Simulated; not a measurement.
In doubt: masses and optical values from hybrid runs of this build are listed as unsure, which bears on the screening that GW takes from such a start.

Rows from a G0W0 calculation on SiO2 (I2_12_12_1) (G0W0 on HSE06, plane waves, PAW; PAW set soft_1; 6×6×6 mesh, 360 empty bands, screening to 108 eV, PAW set soft_1 files), in eV. Spin-orbit coupling is left out.

```tsv
row	k	band	start	Σx	Σc at the solution	Vxc
A	Γ	c1	9.190	-8.366	-3.325	-12.723
B	(0.000, 0.000, -0.500)	c1	12.273	-8.341	-3.768	-13.419
C	(0.000, 0.000, -0.500)	c2	12.316	-8.132	-3.747	-13.164
D	Γ	c2	11.423	-5.769	-3.471	-10.261
E	(0.000, 0.000, -0.500)	v1	1.709	-26.880	3.928	-22.231
F	Γ	v1	1.670	-26.701	3.905	-22.053
```

**Question.** Work out each quasiparticle level and how far it moved.

The quasiparticle equation reads E = start + Σx + Σc(E) − Vxc.

```tsv
row	E (eV)	shift (eV)
A	10.223	+1.033
B	13.583	+1.310
C	13.601	+1.285
D	12.442	+1.020
E	0.988	−0.721
F	0.927	−0.743
```

The gap over the computed points goes from 7.48 eV to 9.23 eV.

Limits: not at the basis limit.

The run (G0W0, HSE06, SiO2, 12 atoms, k-mesh 6×6×6, cutoff 420 eV, 360 empty bands, screening cutoff 108 eV, contour deformation) took 13 min on 1 × NVIDIA H100 80GB HBM3 (shared by up to 6 runs) with 3 threads of AMD EPYC 7R13 (Zen 3), shared host.

[Paths, hosts, dates, memory and timing lines, banners, echoed tables and standing remarks are left out of the program output.]

[Logs are printed without paths, hosts, clocks, repeated set-up lines and the standing remarks that a program may print on its own settings, such as how far it seeks lower states.]

[Runs of the session that timed out or met a known fault of the program may be left out.]

[Cells called generated may have been cut or substituted from an entry of the Crystallography Open Database or the Materials Project.]

[Hosts, paths, dates, database ids (printed as entryN), source tags and the programs' standing remarks are cut or masked in the printed files.]
